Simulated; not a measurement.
# HfC (Fm-3m): modes against uniaxial strain along [110]

Wanted: the shifts of the zone-centre modes of HfC (Fm-3m) with strain.

Program: an electronic-structure code. Level of theory: DFT LDA, scalar-relativistic, plane waves, PAW; PAW set soft_1. Results are calculated unless marked as measured.

The database entry behind the starting cell differs from later determinations by our own check (about 0.2 % long), so it need not match the best structure at ambient conditions.

## (1) The starting structure

It takes space group Fm-3m (No. 225, cubic). The conventional cell has a = 4.650 Å, b = 4.650 Å, c = 4.650 Å, α = 90.00°, β = 90.00°, γ = 90.00°. Nearest to C lie 6 Hf at 2.33 Å. Hf has 6 C at 2.33 Å nearest. Farther neighbours are not listed.

As a file:

```cif
data_structure
_symmetry_space_group_name_H-M 'P 1'
_symmetry_Int_Tables_number 1
_cell_length_a 3.2880
_cell_length_b 3.2880
_cell_length_c 3.2880
_cell_angle_alpha 60.000
_cell_angle_beta 60.000
_cell_angle_gamma 60.000
_cell_volume 25.14
loop_
_atom_site_label
_atom_site_type_symbol
_atom_site_fract_x
_atom_site_fract_y
_atom_site_fract_z
_atom_site_occupancy
C1 C 0.00000 0.00000 0.00000 1
Hf2 Hf 0.50000 0.50000 0.50000 1
```

## (2) A rough relaxation first

The start is far from rest, so a relaxation with loose tolerances brings it close first.

File input.yaml:

```yaml
crystal:
  lattice:
    - [0.0, 2.325, 2.325]
    - [2.325, 0.0, 2.325]
    - [2.325, 2.325, 0.0]
  atoms:
    - { symbol: C, position: [0.0, 0.0, 0.0] }
    - { symbol: Hf, position: [0.5, 0.5, 0.5] }
kpoints:
  mp_grid: { grid: [8, 8, 8] }
hamiltonian:
  xc: lda
  pseudopotentials: { kind: paw, paw: { folder: soft_1 }, xc_functional: pbe }
scf:
  occupations: { method: gaussian, width: 0.1 }
output:
  forces: true
  stress: true
  eigenvalues: true
relax:
  adjacent_minimum: "off"
  f_tol: 0.05
  max_steps: 80
  cell: { stress_tol: 0.5 }
```

The run is started by

```console
$ dft run input.yaml --threads 4 --pin off --max-ram 10240MiB --backend cpu --events-out ev --progress --plain --runs-dir out
```

Numbers of over 12 decimals in the logs are rounded to 6 here.

The log of the run:

```text
The last accepted step is kept in <dir> (removed where the run ends without a failure and the disk answers)
Engine: dft, aarch64-unknown-linux-gnu
Pseudopotentials: kind: paw
Pseudopotential: C, paw, valence charge 4, recommended cutoff 420 eV (normal), soft_1/C.paw
Pseudopotential: Hf, paw, valence charge 26, recommended cutoff 420 eV (normal), soft_1/Hf.paw
Functional definition: SPW92
[...]
--- Relaxed structure (4 steps of the walk, 4 accepted, 1 SCFs on fresh bases) ---
  F+E_penalty+E_count = -15722.50895017 eV   max|allowed force component| = 1.920e-29 eV/Å   (the final SCF, on the basis selected at the relaxed cell)
  cell:  # Å, volume = 23.9142 Å³
    - [0, 2.286695, 2.286695]
    - [2.286695, 0, 2.286695]
    - [2.286695, 2.286695, 0]
  atoms:
    - { symbol: C, position: [0, 0, 0] }
    - { symbol: Hf, position: [0.5, 0.5, 0.5] }
[key lines of the parts left out:]
SCF converged after 6 iterations
Free energy (F): -15722.508950 eV
Fermi energy:    19.221179 eV
P = ⅓ Tr σ = -0.1068 GPa (-1.068 kbar)
```

Run time: 2 s. Hardware: 4 threads of Arm Neoverse V1, shared host; peak memory 0.3 GiB.

The steps of the relaxation:

```
step  energy less that of the first step (eV)  largest force component (eV/Å)  pressure (GPa)  volume (Å³)
   1                                   0.0000                          0.0000          -11.88        25.14
   2                                  -0.0189                          0.0000           11.16        22.99
   3                                  -0.0486                          0.0000           -0.76        23.98
   4                                  -0.0489                          0.0000           -0.04        23.91
  5*                                  -0.0476                          0.0000           -0.11        23.91
```

Relaxation steps marked * repeat the geometry before them on a plane-wave basis chosen anew for their cell, so energy and pressure can jump there.

Forces are held to the 48 operations that the run works with; a distortion that breaks them can't arise in this run.

```
conventional cell, symmetrised  before  after  change
                         a (Å)   4.650  4.573  -1.6 %
                         b (Å)   4.650  4.573  -1.6 %
                         c (Å)   4.650  4.573  -1.6 %
              volume (Å³/atom)   12.57  11.96  -4.9 %
```

Final coordinates:

```
C Hf
1.0
     0.00000    2.28670    2.28670
     2.28670    0.00000    2.28670
     2.28670    2.28670    0.00000
C Hf
1 1
Direct
  0.00000 0.00000 0.00000
  0.50000 0.50000 0.50000
```

Numbers from this step:

```
pressure          : -0.1068 GPa
volume per atom   : 11.96 Å³
gap on the k-mesh : 0 eV
```

In this step the volume went from 12.57 to 11.96 Å³/atom.

## (3) Relaxation

The cell and atoms are relaxed, since residual forces and stress would shift the frequencies.

input.yaml, the sections that differ from step 2:

```yaml
crystal:
  lattice:
    - [0.0, 2.2866954253, 2.2866954253]
    - [2.2866954253, 0.0, 2.2866954253]
    - [2.2866954253, 2.2866954253, 0.0]
  atoms:
    - { symbol: C, position: [0.0, 0.0, 0.0] }
    - { symbol: Hf, position: [0.5, 0.5, 0.5] }
kpoints:
  mp_grid: { grid: [16, 16, 16] }
relax:
  adjacent_minimum: "off"
  f_tol: 0.005
  max_steps: 80
  cell: { stress_tol: 0.05 }
# hamiltonian, scf, output: as in step 2
```

The log of the run:

```text
[...]
Crystal: 2 atoms, lattice volume = 23.914 Å³
Basis set: ecut = 420 eV, 459 PW (Γ)
Bands: 19, of which v1, the nominal top of the filled ones, is band 15 counted from 1 (14 counted from 0)
Symmetry: 48 space group operations
[...]
k-points: 145 of 4096
[...]
k-point 144: bands = [... 11 lower, 9.7222, 16.1576, 16.5250, 16.5250, 23.0216, 23.0216, 26.2692, 26.6937]
--- Relaxed structure (3 steps of the walk, 3 accepted, 1 SCFs on fresh bases) ---
[...]
cell:  # Å, volume = 23.9040 Å³
    - [0, 2.286373, 2.286373]
    - [2.286373, 0, 2.286373]
    - [2.286373, 2.286373, 0]
  atoms:
    - { symbol: C, position: [0, 0, 0] }
    - { symbol: Hf, position: [0.5, 0.5, 0.5] }
[key lines of the parts left out:]
SCF converged after 5 iterations
Free energy (F): -15722.512470 eV
Fermi energy:    19.262264 eV
P = ⅓ Tr σ = -0.0010 GPa (-0.010 kbar)
```

Run time: 4.9 s. Hardware: 4 threads; peak memory 0.37 GiB; 18 s of CPU time.

Little changed from the start: no atom moved by 0.005 Å and no cell edge by 0.1 %.

Numbers from this step:

* pressure: -9.57e-4 GPa
* volume per atom: 11.95 Å³

In this step the volume went from 11.96 to 11.95 Å³/atom.

## (4) Tight relaxation

Phonons need small forces and stress, so the relaxation is finished with tight tolerances on 16×16×16 k points.

input.yaml, the sections that differ from step 3:

```yaml
crystal:
  lattice:
    - [0.0, 2.2863725979, 2.2863725979]
    - [2.2863725979, 0.0, 2.2863725979]
    - [2.2863725979, 2.2863725979, 0.0]
  atoms:
    - { symbol: C, position: [0.0, 0.0, 0.0] }
    - { symbol: Hf, position: [0.5, 0.5, 0.5] }
scf:
  occupations: { method: methfessel_paxton, width: 0.2 }
relax:
  adjacent_minimum: "off"
  f_tol: 0.001
  max_steps: 60
  cell: { stress_tol: 0.01 }
# kpoints, hamiltonian, output: as in step 3
```

The log of the run:

```text
[...]
Crystal: 2 atoms, lattice volume = 23.904 Å³
Basis set: ecut = 420 eV, 459 PW (Γ)
Bands: 19, of which v1, the nominal top of the filled ones, is band 15 counted from 1 (14 counted from 0)
Symmetry: 48 space group operations
[...]
k-points: 145 of 4096
[...]
k-point 144: bands = [... 11 lower, 9.7226, 16.1580, 16.5252, 16.5252, 23.0218, 23.0218, 26.2689, 26.6936]
--- Relaxed structure (1 steps of the walk, 1 accepted, 1 SCFs on fresh bases) ---
[...]
cell:  # Å, volume = 23.9040 Å³
    - [0.0, 2.2863725979, 2.2863725979]
    - [2.2863725979, 0.0, 2.2863725979]
    - [2.2863725979, 2.2863725979, 0.0]
  atoms:
    - { symbol: C, position: [0.0, 0.0, 0.0] }
    - { symbol: Hf, position: [0.500000, 0.500000, 0.500000] }
[key lines of the parts left out:]
SCF converged after 6 iterations
Free energy (F): -15722.511974 eV
Fermi energy:    19.265170 eV
P = ⅓ Tr σ = 0.0079 GPa (0.079 kbar)
```

It took 2.9 s on 4 threads; peak memory 0.37 GiB; 10 s of CPU time.

Little changed from the start: no atom moved by 0.005 Å and no cell edge by 0.1 %.

Numbers from this step:

* pressure: 0.007896 GPa

The forces vanish by symmetry and the pressure is 0.008 GPa, within the tolerances set. The cell now holds 11.95 Å³/atom.

## (5) Modes at rest

Phonons follow from the second derivative of the energy, found here by linear response.

The modes at rest are the reference of the series.

input.yaml, as its differences from that of step 4:

```diff
@@ -16,9 +16,4 @@
 output:
-  forces: true
-  stress: true
   eigenvalues: true
-relax:
-  adjacent_minimum: "off"
-  f_tol: 0.001
-  max_steps: 60
-  cell: { stress_tol: 0.01 }
+phonons:
+  method: dfpt
```

The log of the run:

```text
[...]
Crystal: 2 atoms, lattice volume = 23.904 Å³
Basis set: ecut = 420 eV, 459 PW (Γ), exchange–correlation on 48×48×48 points (8 copies of the dense FFT grid, shifted against one another)
Bands: 19, of which v1, the nominal top of the filled ones, is band 15 counted from 1 (14 counted from 0)
Symmetry: 48 space group operations
k-points: 349 of 4096 (irreducible under 8 space group operations, time reversal used)
[...]
SCF iter   1: F=—  HF=-15723.154503 eV  |F-HF|=—  |Δ(HF+E_count)|=         —  Δρ=9.17e-2  dr2=2.70e0  ethr=3.10e-3  ⟨swp⟩=4.8  Hψ=28927  notcnv=0
[...]
SCF iter  10: F=-15722.511975 eV  HF=-15722.511975 eV  |F-HF|=3.64e-12  |Δ(HF+E_count)|=  5.91e-10  S|Δr|=    0.00e0  Δρ=2.56e-7  dr2=9.81e-12  ethr=1.00e-12  ⟨swp⟩=7.5  Hψ=48535  notcnv=0
SCF 1 converged in 10 iterations: F = -15722.511975 eV  dr2 = 9.81e-12
  Residual-converged pass: ⟨swp⟩=1.0  Hψ=8030  notcnv=0  max |occ|·‖R‖ = 7.1e-9 eV (tolerance 1.0e-8 eV)  dr2=9.81e-12  dr2_onsite=5.34e-12  max |Δocc| = 3.6e-11
[...]
DFPT response loops at Γ: preconditioner auto → Kerker (q_TF=auto, 2.834 Å⁻¹) (partly filled bands, converged f_vac=0.000); β = 1.00, the filter's whole step (`scf.mixing.beta` (0.50) is not read by the response loops under this deck's `scf.mixing.preconditioner`; to damp them name `kerker` or `kerker_dos`, under which they read `scf.mixing.beta`, and type it under 1.00, their step now; both keys bind the ground state too); Broyden in place of MSR1
SCF converged after 10 iterations
[...]
Free energy (F): -15722.511975 eV
[...]
Internal energy: -15722.511147 eV  (E = F + TS)
E sigma→0 (E₀):  -15722.511768 eV
Entropy (-TS):   -0.000828 eV (-0.414 meV/atom)
Fermi energy:    19.265169 eV
[...]
--- Band table (eV; the first three rows and the last of 349) ---
  k-point 0: bands = [... 11 lower, 8.4567, 20.3776, 20.3776, 20.3776, 20.5495, 20.5495, 20.5495, 22.7092]
  k-point 1: bands = [... 11 lower, 8.4568, 19.5299, 19.7878, 19.7878, 20.8082, 20.8082, 21.1602, 23.2520]
  k-point 2: bands = [... 11 lower, 8.4571, 18.4539, 18.9323, 18.9323, 21.1558, 21.1558, 21.6252, 24.3881]
  k-point 348: bands = [... 11 lower, 9.7226, 16.1580, 16.5252, 16.5252, 23.0218, 23.0218, 26.2689, 26.6936]
--- Phonons (Γ-DFPT): 2 representative perturbations + reference, on 349 of 4096 k-points (Σ response iterations 7) ---
  k mesh reduced under 8 symmetry operations, with k and −k counted as one. Each operation leaves every solved perturbation unchanged. A smaller set is not used because it would not reduce the number of displacements times k-points to solve
  ASR residual: 1.533e-4 → 0.000e0 eV/Å²; symmetrization residual: 1.060e-6 eV/Å²
  ASR residual per site (eV/Å²): 1.05e-4 1.53e-4
  Γ frequencies (cm⁻¹): 0.00 0.00 0.00 462.27 462.27 462.27
  non-analytic LO–TO correction: not included (Born effective charges unavailable; polar crystals: no LO–TO splitting at Γ)
```

It took 15 s on 4 threads; peak memory 0.76 GiB.

This step gave:

* sum-rule residual before enforcement: 1.53e-4 eV/Å²
* point group: m-3m
* highest optical mode at the zone centre (no LO-TO term): 462.3 cm⁻¹
* lowest optical zone-centre mode: 462.3 cm⁻¹

Patterns of degenerate modes are one choice out of their space. Modes at Γ, with each element's share of the kinetic energy:

```
mode  frequency (cm⁻¹)  symmetry  C %  Hf %
   1               0.0  acoustic    6    94
   2               0.0  acoustic    6    94
   3               0.0  acoustic    6    94
   4             462.3       T1u   94     6
   5             462.3       T1u   94     6
   6             462.3       T1u   94     6
```

Displacements in mode 5 (462.3 cm⁻¹), the largest set to 1:
```
C1   0.00  0.00  1.00
Hf2  0.00  0.00 -0.07
```

Before it was imposed, the acoustic sum rule was missed by 1.5e-4 eV/Å². Small misses are needed for a sound result but don't prove that mesh and cutoff are converged. The lowest optical mode is real, 462 cm⁻¹.

## (6) A member of the series: uniaxial strain of +4 % along [110]

The cell takes a uniaxial strain of +4 % along [110]. The strained length and the angles are held, while the rest of the cell and the atoms relax.

input.yaml, the sections that differ from step 5:

```yaml
crystal:
  lattice:
    - [0.0547030863, 2.3231244156, 2.2770886185]
    - [2.3231244156, 0.0547030863, 2.2770886185]
    - [2.3778275019, 2.3778275019, 0.0]
  atoms:
    - { symbol: C, position: [0.0, 0.0, 0.0] }
    - { symbol: Hf, position: [0.5, 0.5, 0.5] }
  conventional_axes: [[0, 0, 1], [1, -1, 0], [1, 1, -1]]
output:
  forces: true
  stress: true
  eigenvalues: true
relax:
  adjacent_minimum: "off"
  f_tol: 0.001
  max_steps: 60
  cell: { stress_tol: 0.01, fix: [a, angles] }
# kpoints, hamiltonian, scf: as in step 5
# phonons: removed
```

The log of the run:

```text
[...]
Crystal: 2 atoms, lattice volume = 24.565 Å³
Basis set: ecut = 420 eV, 495 PW (Γ)
Bands: 19, of which v1, the nominal top of the filled ones, is band 15 counted from 1 (14 counted from 0)
Symmetry: 8 space group operations
[...]
k-points: 621 of 4096
[...]
k-point 620: bands = [... 11 lower, 8.3982, 16.4006, 16.7907, 18.4431, 18.9402, 24.1690, 25.5498, 25.6074]
--- Relaxed structure (5 steps of the walk, 4 accepted, 1 SCFs on fresh bases) ---
[...]
cell:  # Å, volume = 24.4736 Å³
    - [0.057362, 2.320465, 2.273958]
    - [2.320465, 0.057362, 2.273958]
    - [2.3778275019, 2.3778275019, 0.0]
  atoms:
    - { symbol: C, position: [0, 0, 0] }
    - { symbol: Hf, position: [0.500000, 0.500000, 0.500000] }
[key lines of the parts left out:]
SCF converged after 6 iterations
Free energy (F): -15722.460717 eV
Fermi energy:    18.808194 eV
P = ⅓ Tr σ = -5.6727 GPa (-56.727 kbar)
```

Run time: 26 s. Hardware: 4 threads; peak memory 0.58 GiB; 1.7 min of CPU time.

The steps of the relaxation:

```
step  energy less that of the first step (eV)  largest force component (eV/Å)  pressure (GPa)  volume (Å³)
   1                                   0.0000                          0.0000           -6.56        24.56
   2                                  -0.0002                          0.0000           -4.82        24.39
   3                                  -0.0004                          0.0000           -5.69        24.48
   4                                  -0.0005                          0.0000           -5.67        24.47
   5                                  -0.0005                          0.0000           -5.67        24.47
  6*                                  -0.0003                          0.0000           -5.67        24.47
```

Relaxation steps marked * repeat the geometry before them on a plane-wave basis chosen anew for their cell, so energy and pressure can jump there. Relaxation step 2 was tried and not accepted.

The run keeps the 8 symmetry operations that it works with, so distortions that break them were not tested.

```
conventional cell, symmetrised  before  after  change
                         a (Å)   3.208  3.201  -0.2 %
                         b (Å)   3.363  3.363  +0.0 %
                         c (Å)   4.554  4.548  -0.1 %
              volume (Å³/atom)   12.28  12.24  -0.4 %
```

Final coordinates:

```xyz
2
Lattice="0.0574 2.3205 2.2740 2.3205 0.0574 2.2740 2.3778 2.3778 0.0000" Properties=species:S:1:pos:R:3 pbc="T T T"
C     0.0000    0.0000    0.0000
Hf    2.3778    2.3778    2.2740
```

Numbers from this step:

| Item | Value |
| --- | --- |
| pressure | -5.673 GPa |
| volume per atom | 12.24 Å³ |

The forces vanish by symmetry.

The cell shrank by 0.4 % in volume.

## (7) Zone-centre modes of the member: uniaxial strain of +4 % along [110]

The zone-centre modes follow for uniaxial strain of +4 % along [110].

input.yaml, the sections that differ from step 6:

```yaml
crystal:
  lattice:
    - [0.0573622733, 2.3204652286, 2.2739575253]
    - [2.3204652286, 0.0573622733, 2.2739575253]
    - [2.3778275019, 2.3778275019, 0.0]
  atoms:
    - { symbol: C, position: [0.0, 0.0, 0.0] }
    - { symbol: Hf, position: [0.5, 0.5, 0.5] }
output:
  eigenvalues: true
phonons:
  method: dfpt
# kpoints, hamiltonian, scf: as in step 6
# relax: removed
```

The log of the run:

```text
zone centre: on kpoints.mp_grid the ground state, and the responses unless they are solved on pairs of k-points, stand on 1098 of the mesh's 4096 k-points, reduced under 4 symmetry operations, with k and −k counted as one. Each operation leaves every solved displacement unchanged or reverses it
[...]
Crystal: 2 atoms, lattice volume = 24.474 Å³
Basis set: ecut = 420 eV, 487 PW (Γ), exchange–correlation on 48×48×48 points (8 copies of the dense FFT grid, shifted against one another)
Bands: 19, of which v1, the nominal top of the filled ones, is band 15 counted from 1 (14 counted from 0)
Symmetry: 8 space group operations
k-points: 1098 of 4096 (irreducible under 4 space group operations)
[...]
SCF iter   1: F=—  HF=-15723.085320 eV  |F-HF|=—  |Δ(HF+E_count)|=         —  Δρ=8.92e-2  dr2=2.66e0  ethr=3.10e-3  ⟨swp⟩=4.9  Hψ=90737  notcnv=0
[...]
SCF iter  11: F=-15722.460718 eV  HF=-15722.460718 eV  |F-HF|=0.00e0  |Δ(HF+E_count)|=  3.64e-12  S|Δr|=    0.00e0  Δρ=5.63e-8  dr2=7.51e-13  ethr=1.00e-12  ⟨swp⟩=4.2  Hψ=175579  notcnv=0
SCF 1 converged in 11 iterations: F = -15722.460718 eV  dr2 = 7.51e-13
[...]
SCF converged after 11 iterations
[...]
Free energy (F): -15722.460718 eV
[...]
Internal energy: -15722.460448 eV  (E = F + TS)
E sigma→0 (E₀):  -15722.460650 eV
Entropy (-TS):   -0.000270 eV (-0.135 meV/atom)
Fermi energy:    18.808194 eV
[...]
--- Band table (eV; the first three rows and the last of 1098) ---
  k-point 0: bands = [... 11 lower, 7.8613, 19.6403, 19.6806, 19.9354, 19.9996, 20.1246, 20.3531, 22.0392]
  k-point 1: bands = [... 11 lower, 7.8604, 18.8299, 19.2383, 19.4535, 20.2282, 20.5876, 20.5885, 22.5531]
  k-point 2: bands = [... 11 lower, 7.8604, 17.7883, 18.4265, 18.6423, 20.5622, 20.9308, 21.0853, 23.6192]
  k-point 1097: bands = [... 11 lower, 8.3982, 16.4006, 16.7907, 18.4431, 18.9402, 24.1690, 25.5498, 25.6074]
[...]
ASR residual: 1.957e-5 → 0.000e0 eV/Å²; symmetrization residual: 1.271e-6 eV/Å²
  ASR residual per site (eV/Å²): 4.36e-6 1.96e-5
  Γ frequencies (cm⁻¹): 0.00 0.00 0.00 394.41 428.46 483.56
[...]
```

Wall time 63 s (4 threads); peak memory 1.7 GiB.

This step gave:

* sum-rule residual before enforcement: 1.96e-5 eV/Å²
* point group: mmm
* highest optical mode at the zone centre (no LO-TO term): 483.6 cm⁻¹
* lowest optical zone-centre mode: 394.4 cm⁻¹

Patterns of degenerate modes are one choice out of their space. The modes at Γ (shares of kinetic energy by element, %):

```
mode  frequency (cm⁻¹)  symmetry  C %  Hf %
   1               0.0  acoustic    6    94
   2               0.0  acoustic    6    94
   3               0.0  acoustic    6    94
   4             394.4       B3u   94     6
   5             428.5       B2u   94     6
   6             483.6       B1u   94     6
```

Displacements in mode 4 (394.4 cm⁻¹), the largest set to 1:
```
C1  -1.00  1.00  0.00
Hf2  0.07 -0.07  0.00
```

Displacements in mode 6 (483.6 cm⁻¹), the largest set to 1:
```
C1   0.00  0.00  1.00
Hf2  0.00  0.00 -0.07
```

The lowest optical mode is real, 394 cm⁻¹, and the highest lies at 483.6 cm⁻¹.

Between step 5 and this run (strain 4 %) the value for the highest optical mode at the zone centre (no LO-TO term) moves from 462 cm⁻¹ to 484 cm⁻¹ (+5 %).

(Continued in part 2 of 2.)

[Logs are printed without paths, hosts, clocks, repeated set-up lines and the standing remarks that a program may print on its own settings, such as how far it seeks lower states.]

[Hosts, paths, dates, database ids (printed as entryN), source tags and the programs' standing remarks are cut or masked in the printed files.]
